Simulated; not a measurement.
Ge3N4 (Fd-3m), computed twice by G0W0.

```xyz
14
Lattice="0.0000 4.1546 4.1546 4.1546 0.0000 4.1546 4.1546 4.1546 0.0000" Properties=species:S:1:pos:R:3 pbc="T T T"
Ge    5.1932    5.1932    5.1932
Ge    5.1932    3.1159    3.1159
Ge    3.1159    3.1159    5.1932
Ge    3.1159    5.1932    3.1159
Ge    0.0000    0.0000    0.0000
Ge    2.0773    2.0773    2.0773
N     3.1840    3.1840    3.1840
N     7.2023    5.2613    5.2613
N     5.1251    5.1251    3.1840
N     5.2613    7.2023    5.2613
N     3.1840    5.1251    5.1251
N     7.2023    7.2023    7.2023
N     5.1251    3.1840    5.1251
N     5.2613    5.2613    7.2023
```

The cell and positions come from the Crystallography Open Database and are kept as given unless a step says otherwise. This is not the form that Ge3N4 usually takes at ambient conditions.

The first (start PBE, 4×4×4 mesh, 598 empty bands, screening to 150 eV, PAW set soft_1 files; 1 × NVIDIA H100 80GB HBM3 (shared by 6 runs) with 3 threads of AMD EPYC 7R13 (Zen 3), shared host) gave, on its mesh: starting gap 1.89 eV, G0W0 gap 2.94 eV, RPA ε∞ (mean) 7.04, 84 s.

The second gave: starting gap 5.20 eV, G0W0 gap 4.01 eV, RPA ε∞ (mean) 4.39, 2.3 min.

Q: What was changed in the input? Choose among start, files, mesh, bands and cutoff, frequency model or another key.

Changed: start from PBE to PBE with 40 % exact exchange. A jump of this size in the start, with ε∞ moving the other way, marks another functional. Other changes could give like numbers; this is the one that was made.

Limits: not at the basis limit; no spin-orbit coupling.

[Paths, hosts, dates, memory and timing lines, banners, echoed tables and standing remarks are left out of the program output.]

[Logs are printed without paths, hosts, clocks, repeated set-up lines and the standing remarks that a program may print on its own settings, such as how far it seeks lower states.]

[Runs of the session that timed out or met a known fault of the program may be left out.]

[Cells called generated may have been cut or substituted from an entry of the Crystallography Open Database or the Materials Project.]

[Hosts, paths, dates, database ids (printed as entryN), source tags and the programs' standing remarks are cut or masked in the printed files.]
